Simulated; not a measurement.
# Surface bands of Pt(111), 13 layers

Wanted: the surface levels of Pt(111), 13 layers, and its levels against the vacuum.

Method: plane-wave DFT, PBE, built-in PAW, in the first sound run; inputs show where later runs differ.

Experimental background.

For Pt (clean (111) face, a compiled value), “Anisotropic work function of elemental crystals” (2019, arxiv:1902.07811) quotes earlier work: work function (clean (111) face, a compiled value) 5.91 eV.

## (1) The starting structure

The cell holds 13 atoms: 13 Pt. Cell: a = 2.772 Å, b = 2.772 Å, c = 45.159 Å, α = 90.0°, β = 90.0°, γ = 60.0°. Vacuum lies along c.

## (2) Relaxing the slab

The structure is relaxed first, because levels and dipoles at a surface follow the positions of the outer atoms.

input.yaml reads:

```yaml
crystal:
  lattice:
    - [2.7718585823, 0.0, 0.0]
    - [1.3859292911, 2.4004999479, 0.0]
    - [0.0, 0.0, 45.1585566627]
  atoms:
    - { symbol: Pt, position: [0.0, 0.0, 0.199297778] }
    - { symbol: Pt, position: [0.3333333333, 0.3333333333, 0.249414815] }
    - { symbol: Pt, position: [0.6666666667, 0.6666666667, 0.299531852] }
    - { symbol: Pt, position: [0.0, 0.0, 0.349648889] }
    - { symbol: Pt, position: [0.3333333333, 0.3333333333, 0.399765926] }
    - { symbol: Pt, position: [0.6666666667, 0.6666666667, 0.449882963] }
    - { symbol: Pt, position: [0.0, 0.0, 0.5] }
    - { symbol: Pt, position: [0.3333333333, 0.3333333333, 0.550117037] }
    - { symbol: Pt, position: [0.6666666667, 0.6666666667, 0.600234074] }
    - { symbol: Pt, position: [0.0, 0.0, 0.650351111] }
    - { symbol: Pt, position: [0.3333333333, 0.3333333333, 0.700468148] }
    - { symbol: Pt, position: [0.6666666667, 0.6666666667, 0.750585185] }
    - { symbol: Pt, position: [0.0, 0.0, 0.800702222] }
kpoints:
  mp_grid: { grid: [18, 18, 1] }
hamiltonian:
  xc: pbe
scf:
  occupations: { method: fermi_dirac, width: 0.1 }
  convergence: { dr2_threshold: 1.0e-08 }
efield:
  axis: 3
  dipole_correction: true
  ramp_position: 0.97
  ramp_width: 0.06
relax:
  f_tol: 0.01
  max_steps: 60
  constraints: [{ sites: [3, 4, 5, 6, 7, 8, 9] }]
output:
  write_potential: true
  write_density: true
  volumetric_format: npy
```

Command:

```bash
$ dft run input.yaml --threads 4 --pin off --max-ram 12288MiB --backend cpu --events-out ev --progress --plain --runs-dir out
```

Numbers of over 12 decimals in the logs are rounded to 6 here.

The program printed:

```text
Engine: dft, aarch64-unknown-linux-gnu
Pseudopotentials: kind: paw
Pseudopotential: Pt, paw, valence charge 18, recommended cutoff 420 eV (normal), Pt.paw
Functional definition: PBE
  parameter kappa = 0.804
  parameter beta = 0.066725
  exchange = pbe_x(kappa = kappa, mu = beta*pi^2/3)
  correlation = pbe_c(beta = beta)
Crystal: 13 atoms, lattice volume = 300.478 Å³
Basis set: ecut = 420 eV, 5935 PW (Γ), exchange–correlation on 40×40×640 points (8 copies of the dense FFT grid, shifted against one another)
Bands: 141, of which v1, the nominal top of the filled ones, is band 117 counted from 1 (116 counted from 0)
Symmetry: 6 space group operations
k-points: 37 of 324 (time reversal used)
Non-local potential: Pt, projectors of the file, l = 0: 3, l = 1: 2, l = 2: 2, l = 3: 1
PAW form: soft (Blöchl's): semilocal exchange-correlation on the pseudo side does not see the compensation charge
PAW one-centre angular grid: Pt, 590 points (default); XC on 64 Gauss nodes
Initial density: superposition of atomic densities (neutral atoms: chi_scale 0, normalization atom), corrected by the library's trained network
Initial wavefunctions: pseudopotential atomic-orbital guess
Functional: x = pbe(κ = 0.804, μ = 0.219515), c = pbe(β = 0.066725)
SCF iter   1: F=—  HF=-162798.296639 eV  |F-HF|=—  |Δ(HF+E_count)|=         —  Δρ=1.68e-2  dr2=4.93e1  ethr=1.77e-3  p=0.000 e·Å  D=3.09e-13 V/Å  ΔV_dip=-0.00 eV  dr2_dipole=2.02e-9  V_vac-E_F(+/−)=5.04/5.04 eV  ⟨swp⟩=7.4  Hψ=21440  notcnv=0  defer=126
efield: sawtooth ramp at fractional position 0.9700 (set: `efield.ramp_position`, or a place that a band, a saddle search or an elastic batch's reference lends), width 0.0600; the density the first Hamiltonian is built on has a dipole p = 0.000 e·Å; the dipole correction subtracts the counter field D = 3.09e-13 V/Å, which shifts the + side's vacuum level by -0.00 eV against the − side's; the planar-averaged density in the ramp window peaks in size at 7.9e-6 e/Å³
preconditioner: auto → LDOS  [metal: Δε(μ)=0.006 eV  Ē_g=8.233 eV  σ=0.100 eV  W_gap=0.01  n_scr=36 (ndim 8)  ℏωp=24.4 eV  f_vac=0.329  D(μ)=22.41/eV (n_scr^D=274)  β→1.0]
SCF iter   2: F=—  HF=-162798.170705 eV  |F-HF|=—  |Δ(HF+E_count)|=   1.26e-1  Δρ=2.89e-3  dr2=8.83e-2  ethr=1.77e-3  p=-0.000 e·Å  D=-7.09e-6 V/Å  ΔV_dip=0.00 eV  dr2_dipole=1.05e-6  V_vac-E_F(+/−)=5.67/5.67 eV  ⟨swp⟩=1.7  Hψ=6177  notcnv=0  defer=176
SCF iter   3: F=—  HF=-162798.178045 eV  |F-HF|=—  |Δ(HF+E_count)|=   7.34e-3  Δρ=1.99e-3  dr2=4.27e-2  ethr=3.77e-5  p=0.000 e·Å  D=4.89e-6 V/Å  ΔV_dip=-0.00 eV  dr2_dipole=4.86e-11  V_vac-E_F(+/−)=5.58/5.58 eV  ⟨swp⟩=2.3  Hψ=7985  notcnv=0  defer=195
SCF iter   4: F=—  HF=-162798.173434 eV  |F-HF|=—  |Δ(HF+E_count)|=   4.61e-3  Δρ=5.32e-4  dr2=6.69e-3  ethr=1.82e-5  p=-0.000 e·Å  D=-6.46e-7 V/Å  ΔV_dip=0.00 eV  dr2_dipole=1.06e-8  V_vac-E_F(+/−)=5.65/5.65 eV  ⟨swp⟩=2.1  Hψ=7457  notcnv=0  defer=195
SCF iter   5: F=—  HF=-162798.173208 eV  |F-HF|=—  |Δ(HF+E_count)|=   2.25e-4  Δρ=2.51e-4  dr2=1.36e-3  ethr=2.86e-6  p=-0.000 e·Å  D=-4.04e-8 V/Å  ΔV_dip=0.00 eV  dr2_dipole=1.98e-9  V_vac-E_F(+/−)=5.65/5.65 eV  ⟨swp⟩=2.1  Hψ=7185  notcnv=0  defer=195
SCF iter   6: F=—  HF=-162798.173191 eV  |F-HF|=—  |Δ(HF+E_count)|=   1.70e-5  Δρ=8.34e-5  dr2=1.23e-4  ethr=5.80e-7  p=0.000 e·Å  D=2.68e-7 V/Å  ΔV_dip=-0.00 eV  dr2_dipole=6.53e-10  V_vac-E_F(+/−)=5.66/5.66 eV  ⟨swp⟩=1.5  Hψ=5868  notcnv=0  defer=195
SCF iter   7: F=—  HF=-162798.173199 eV  |F-HF|=—  |Δ(HF+E_count)|=   8.03e-6  Δρ=3.61e-5  dr2=2.08e-5  ethr=5.25e-8  p=0.000 e·Å  D=9.17e-8 V/Å  ΔV_dip=-0.00 eV  dr2_dipole=1.22e-10  V_vac-E_F(+/−)=5.66/5.66 eV  ⟨swp⟩=1.9  Hψ=6309  notcnv=0  defer=195
SCF iter   8: F=—  HF=-162798.173181 eV  |F-HF|=—  |Δ(HF+E_count)|=   1.88e-5  Δρ=1.46e-5  dr2=1.78e-6  ethr=8.88e-9  p=-0.000 e·Å  D=-2.00e-8 V/Å  ΔV_dip=0.00 eV  dr2_dipole=1.25e-11  V_vac-E_F(+/−)=5.66/5.66 eV  ⟨swp⟩=1.8  Hψ=6132  notcnv=0  defer=195
SCF iter   9: F=—  HF=-162798.173559 eV  |F-HF|=—  |Δ(HF+E_count)|=   3.79e-4  Δρ=5.90e-6  dr2=3.56e-7  ethr=7.59e-10  p=-0.000 e·Å  D=-1.96e-8 V/Å  ΔV_dip=0.00 eV  dr2_dipole=1.30e-12  V_vac-E_F(+/−)=5.66/5.66 eV  ⟨swp⟩=2.1  Hψ=7196  notcnv=0  defer=193
SCF iter  10: F=—  HF=-162798.173559 eV  |F-HF|=—  |Δ(HF+E_count)|=   6.54e-8  Δρ=2.73e-6  dr2=5.87e-8  ethr=1.52e-10  p=-0.000 e·Å  D=-6.76e-9 V/Å  ΔV_dip=0.00 eV  dr2_dipole=2.65e-11  V_vac-E_F(+/−)=5.66/5.66 eV  ⟨swp⟩=2.2  Hψ=7679  notcnv=0  defer=193
SCF iter  11: F=—  HF=-162798.173559 eV  |F-HF|=—  |Δ(HF+E_count)|=   1.18e-8  Δρ=1.17e-6  dr2=1.08e-8  ethr=4.27e-12  p=-0.000 e·Å  D=-6.59e-9 V/Å  ΔV_dip=0.00 eV  dr2_dipole=2.14e-11  V_vac-E_F(+/−)=5.66/5.66 eV  ⟨swp⟩=10.6  Hψ=37555  notcnv=0
SCF iter  12: F=-162798.173559 eV  HF=-162798.173559 eV  |F-HF|=9.34e-9  |Δ(HF+E_count)|=   2.67e-8  Δρ=5.08e-7  dr2=2.10e-9  ethr=4.27e-12  p=-0.000 e·Å  D=-1.00e-8 V/Å  ΔV_dip=0.00 eV  dr2_dipole=3.12e-12  V_vac-E_F(+/−)=5.66/5.66 eV  ⟨swp⟩=9.0  Hψ=31307  notcnv=0
SCF 1 converged in 12 iterations: F = -162798.173559 eV  dr2 = 2.10e-9
  greatest PAW one-centre occupation: 1.000 electrons in one spin orbital (limit 2), on the Pt atom at site 2 (counted from 0), in its partial waves of l = 0
relax step   1: F+E_penalty+E_count = -162798.17355943 eV  Δ(F+E_penalty+E_count) = +0.000e0 eV  max|allowed force component| = 5.548e-1 eV/Å  Δτ_max = 0.0000 Å  (12 SCF iters, accepted)
Initial density: handed on by an earlier stage of this run
Initial wavefunctions: those handed on with the density
iter 1 solved again at ethr=1.55e-3 eV; its pass at ethr=3.10e-3 eV (dr2=3.63e0 eV) is discarded
SCF iter   1: F=—  HF=-162798.331262 eV  |F-HF|=—  |Δ(HF+E_count)|=         —  Δρ=1.33e-2  dr2=3.68e0  ethr=1.55e-3  p=-0.000 e·Å  D=-1.00e-8 V/Å  ΔV_dip=0.00 eV  dr2_dipole=6.42e-10  V_vac-E_F(+/−)=5.69/5.69 eV  ⟨swp⟩=1.3  Hψ=19047  notcnv=0  defer=261
efield: sawtooth ramp at fractional position 0.9700 (set: `efield.ramp_position`, or a place that a band, a saddle search or an elastic batch's reference lends), width 0.0600; the density the first Hamiltonian is built on has a dipole p = -0.000 e·Å; the dipole correction subtracts the counter field D = -1.00e-8 V/Å, which shifts the + side's vacuum level by +0.00 eV against the − side's; the planar-averaged density in the ramp window peaks in size at 3.3e-6 e/Å³
preconditioner: auto → LDOS  [metal: Δε(μ)=0.002 eV  Ē_g=8.206 eV  σ=0.100 eV  W_gap=0.01  n_scr=36 (ndim 8)  ℏωp=24.4 eV  f_vac=0.321  D(μ)=22.40/eV (n_scr^D=274)  β→1.0]
[...]
relax step   3: F+E_penalty+E_count = -162798.26286756 eV  Δ(F+E_penalty+E_count) = -1.280e-2 eV  max|allowed force component| = 1.894e-2 eV/Å  Δτ_max = 0.0388 Å  (10 SCF iters, accepted)
SCF iter   1: F=—  HF=-162798.262780 eV  |F-HF|=—  |Δ(HF+E_count)|=         —  Δρ=6.37e-4  dr2=8.39e-3  ethr=4.05e-5  p=-0.000 e·Å  D=-1.69e-8 V/Å  ΔV_dip=0.00 eV  dr2_dipole=4.77e-11  V_vac-E_F(+/−)=5.71/5.71 eV  ⟨swp⟩=2.8  Hψ=8137  notcnv=0  defer=331
efield: sawtooth ramp at fractional position 0.9700 (set: `efield.ramp_position`, or a place that a band, a saddle search or an elastic batch's reference lends), width 0.0600; the density the first Hamiltonian is built on has a dipole p = -0.000 e·Å; the dipole correction subtracts the counter field D = -1.69e-8 V/Å, which shifts the + side's vacuum level by +0.00 eV against the − side's; the planar-averaged density in the ramp window peaks in size at 2.6e-6 e/Å³
preconditioner: auto → LDOS  [metal: Δε(μ)=0.004 eV  Ē_g=8.216 eV  σ=0.100 eV  W_gap=0.01  n_scr=36 (ndim 8)  ℏωp=24.4 eV  f_vac=0.320  D(μ)=22.95/eV (n_scr^D=274)  β→1.0]
SCF iter   2: F=—  HF=-162798.262753 eV  |F-HF|=—  |Δ(HF+E_count)|=   2.62e-5  Δρ=2.80e-4  dr2=9.05e-4  ethr=3.58e-6  p=0.000 e·Å  D=3.35e-8 V/Å  ΔV_dip=-0.00 eV  dr2_dipole=1.19e-11  V_vac-E_F(+/−)=5.70/5.70 eV  ⟨swp⟩=2.0  Hψ=6731  notcnv=0  defer=331
SCF iter   3: F=—  HF=-162798.262685 eV  |F-HF|=—  |Δ(HF+E_count)|=   6.88e-5  Δρ=1.99e-4  dr2=3.19e-4  ethr=3.87e-7  p=-0.000 e·Å  D=-1.18e-7 V/Å  ΔV_dip=0.00 eV  dr2_dipole=5.27e-12  V_vac-E_F(+/−)=5.72/5.72 eV  ⟨swp⟩=3.0  Hψ=9040  notcnv=0  defer=331
SCF iter   4: F=—  HF=-162798.262620 eV  |F-HF|=—  |Δ(HF+E_count)|=   6.47e-5  Δρ=2.99e-5  dr2=1.04e-5  ethr=1.36e-7  p=-0.000 e·Å  D=-3.50e-8 V/Å  ΔV_dip=0.00 eV  dr2_dipole=1.27e-11  V_vac-E_F(+/−)=5.71/5.71 eV  ⟨swp⟩=2.2  Hψ=7585  notcnv=0  defer=331
SCF iter   5: F=—  HF=-162798.262994 eV  |F-HF|=—  |Δ(HF+E_count)|=   3.74e-4  Δρ=1.23e-5  dr2=2.17e-6  ethr=4.46e-9  p=-0.000 e·Å  D=-2.22e-8 V/Å  ΔV_dip=0.00 eV  dr2_dipole=1.05e-11  V_vac-E_F(+/−)=5.71/5.71 eV  ⟨swp⟩=2.9  Hψ=8307  notcnv=0  defer=331
SCF iter   6: F=—  HF=-162798.262994 eV  |F-HF|=—  |Δ(HF+E_count)|=   2.50e-7  Δρ=6.54e-6  dr2=7.25e-7  ethr=9.26e-10  p=-0.000 e·Å  D=-1.68e-8 V/Å  ΔV_dip=0.00 eV  dr2_dipole=6.42e-12  V_vac-E_F(+/−)=5.71/5.71 eV  ⟨swp⟩=1.8  Hψ=5936  notcnv=0  defer=331
SCF iter   7: F=—  HF=-162798.262994 eV  |F-HF|=—  |Δ(HF+E_count)|=   1.40e-7  Δρ=2.73e-6  dr2=1.31e-7  ethr=3.10e-10  p=-0.000 e·Å  D=-2.61e-9 V/Å  ΔV_dip=0.00 eV  dr2_dipole=1.07e-11  V_vac-E_F(+/−)=5.71/5.71 eV  ⟨swp⟩=1.4  Hψ=4906  notcnv=0  defer=331
SCF iter   8: F=—  HF=-162798.262994 eV  |F-HF|=—  |Δ(HF+E_count)|=  5.82e-11  Δρ=1.11e-6  dr2=1.23e-8  ethr=5.61e-11  p=0.000 e·Å  D=1.88e-10 V/Å  ΔV_dip=-0.00 eV  dr2_dipole=3.22e-16  V_vac-E_F(+/−)=5.71/5.71 eV  ⟨swp⟩=1.8  Hψ=6219  notcnv=0  defer=331
SCF iter   9: F=-162798.262994 eV  HF=-162798.262994 eV  |F-HF|=8.73e-10  |Δ(HF+E_count)|=   9.02e-9  Δρ=3.30e-7  dr2=1.05e-9  ethr=4.27e-12  p=-0.000 e·Å  D=-1.28e-8 V/Å  ΔV_dip=0.00 eV  dr2_dipole=2.32e-13  V_vac-E_F(+/−)=5.71/5.71 eV  ⟨swp⟩=9.0  Hψ=32042  notcnv=0
SCF 4 converged in 9 iterations: F = -162798.262994 eV  dr2 = 1.05e-9
relax step   4: F+E_penalty+E_count = -162798.26299428 eV  Δ(F+E_penalty+E_count) = -1.267e-4 eV  max|allowed force component| = 4.411e-4 eV/Å  Δτ_max = 0.0079 Å  (9 SCF iters, accepted)
NSCF: frozen V_eff on 37 k-points
the band table was solved once a step of the walk had ended and its energy, with any forces and stress, was formed, with the checks that follow a solve (24881 applications of the Hamiltonian). They found nothing against the state; the energy, forces and stress were not computed again (output.eigenvalues in the input reference)
WARN: The output density's exchange-correlation potential varies sharply where the density is thin. Do not read a vacuum level from v_tot or v_xc, or from such a field of the output density. On a cell that repeats whose density bears no net charge and no dipole along the vacuum's axis use v_es (v_loc + v_h of the components); under efield.dipole_correction with no amplitude use v_es + v_field, which holds any externa [...]
SCF converged after 9 iterations
Free energy (F): -162798.262994 eV
Harris-Foulkes:  -162798.262994 eV  (|F-HF|=8.73e-10)
Internal energy: -162797.531976 eV  (E = F + TS)
E sigma→0 (E₀):  -162797.897485 eV
Entropy (-TS):   -0.731019 eV (-56.232 meV/atom)
Fermi energy:    13.248552 eV
Dipole field:    D = -0.000001 V/Å  (p = -0.000001 e·Å, saw-weighted, corrected)
Work function:   Φ+ = 5.7126 eV   Φ− = 5.7126 eV
Levels:          The Fermi level and band energies are counted from a zero that moves with the ramp; work functions are not
--- Per-component energies (eV) ---
  E_band       = -4009.319024
  E_kinetic    = 8288.435195
  E_local      = -679456.446631  (includes V_loc(G=0)·N_el)
  E_nonlocal   = 2598.507517
  E_hartree    = 336123.007180
  E_xc         = -3402.401238
  E_vxc        = -3935.835558  (∫ρ·V_xc dr)
  E_paw        = -122901.913758  (= ΣΔE_a)
  E_vpaw       = -3749.999332  (= ΣTr[D̂ρ^β])
  E_aug_tail   = 0.002667  (compensation charges beyond the density's cutoff)
  E_efield     = 0.000000  (sawtooth field / dipole correction)
  E_vefield    = 0.000000  (∫n·V_field dr)
  E_ewald      = 295953.277093
  E_smearing   = -0.731019  (= −TS)
  E_closure    = 0.000000  (closes the sum)
  Σ components = -162798.262994   (vs F -162798.262994, Δ=0.00e0)
--- Forces (eV/Å), atoms counted from 1 ---
  atom   1  Pt     0.00000000     0.00000000    -0.00022550
  atom   2  Pt    -0.00000000     0.00000000     0.00044100
  atom   3  Pt    -0.00000000    -0.00000000    -0.00038281
  atom   4  Pt     0.00000000     0.00000000    -0.43989035
  atom   5  Pt     0.00000000    -0.00000000     0.00141764
  atom   6  Pt     0.00000000     0.00000000    -0.00623494
  atom   7  Pt     0.00000000     0.00000000    -0.00000003
  atom   8  Pt    -0.00000000    -0.00000000     0.00623490
  atom   9  Pt     0.00000000     0.00000000    -0.00141763
  atom  10  Pt    -0.00000000    -0.00000000     0.43989056
  atom  11  Pt    -0.00000000     0.00000000     0.00038279
  atom  12  Pt     0.00000000    -0.00000000    -0.00044111
  atom  13  Pt    -0.00000000    -0.00000000     0.00022559
  max |Σ_I F_I| component: 9.63e-8 eV/Å
--- Band table (eV; the first three rows and the last of 37) ---
  k-point 0: bands = [... 113 lower, 11.8844, 12.1002, 12.1002, 12.2961, 12.3285, 12.3285, 12.5834, 12.5834, ... 20 higher]
  k-point 1: bands = [... 113 lower, 11.9003, 11.9511, 12.1097, 12.1931, 12.3341, 12.4147, 12.5320, 12.5885, ... 20 higher]
  k-point 2: bands = [... 113 lower, 11.8836, 11.9373, 12.0000, 12.1298, 12.2330, 12.3457, 12.5817, 12.6000, ... 20 higher]
  k-point 36: bands = [... 113 lower, 12.9769, 13.0685, 13.0727, 13.0727, 17.6866, 17.6872, 17.6872, 17.9406, ... 20 higher]
--- Relaxed structure (4 steps of the walk, 4 accepted, 0 SCFs on fresh bases) ---
  F+E_penalty+E_count = -162798.26299428 eV   max|allowed force component| = 4.411e-4 eV/Å
  atoms:
    - { symbol: Pt, position: [1.5748094150783812e-18, 1.5748094150215643e-18, 0.194774] }
    - { symbol: Pt, position: [0.333333, 0.333333, 0.246726] }
    - { symbol: Pt, position: [0.666667, 0.666667, 0.298163] }
    - { symbol: Pt, position: [0.0, 0.0, 0.349648889] }
    - { symbol: Pt, position: [0.333333, 0.333333, 0.399766] }
    - { symbol: Pt, position: [0.666667, 0.666667, 0.449882963] }
    - { symbol: Pt, position: [0.0, 0.0, 0.5] }
    - { symbol: Pt, position: [0.333333, 0.333333, 0.550117] }
    - { symbol: Pt, position: [0.666667, 0.666667, 0.600234] }
    - { symbol: Pt, position: [0.0, 0.0, 0.650351111] }
    - { symbol: Pt, position: [0.333333, 0.333333, 0.701837] }
    - { symbol: Pt, position: [0.666667, 0.666667, 0.753274] }
    - { symbol: Pt, position: [-1.5748104896195592e-18, -1.5748104895627475e-18, 0.805226] }
```

It took 4.2 min on 4 threads of Arm Neoverse V1, shared host; peak memory 1.8 GiB; 17 min of CPU time.

The steps of the relaxation:

```
step  energy less that of the first step (eV)  largest force component (eV/Å)
   1                                   0.0000                          0.5548
   2                                  -0.0765                          0.3137
   3                                  -0.0893                          0.0189
   4                                  -0.0894                          0.0004
```

Forces are held to the 6 operations that the run works with; a distortion that breaks them can't arise in this run.

The atoms that moved most (Å):

```
atom     dx     dy      dz  length
Pt13  0.000  0.000   0.204   0.204
 Pt1  0.000  0.000  -0.204   0.204
Pt12  0.000  0.000   0.121   0.121
 Pt2  0.000  0.000  -0.121   0.121
Pt11  0.000  0.000   0.062   0.062
 Pt3  0.000  0.000  -0.062   0.062
```

Numbers from this step:

```
energy at zero smearing   : -162797.8975 eV
work function, upper face : 5.713 eV
```

The relaxation took 4 steps and lowered the energy by 0.089 eV; the largest force on the free atoms ends at 4.4e-4 eV/Å.

The work function of the upper face is 5.71 eV.

(Part 1 of 3 ends here.)

[Logs are printed without paths, hosts, clocks, repeated set-up lines and the standing remarks that a program may print on its own settings, such as how far it seeks lower states.]

[Hosts, paths, dates, database ids (printed as entryN), source tags and the programs' standing remarks are cut or masked in the printed files.]

[Maps of the electrostatic potential energy from the program leave out the sawtooth potential of an applied field or a dipole correction, so their vacuum need not be flat; planar profiles and work functions include it.]
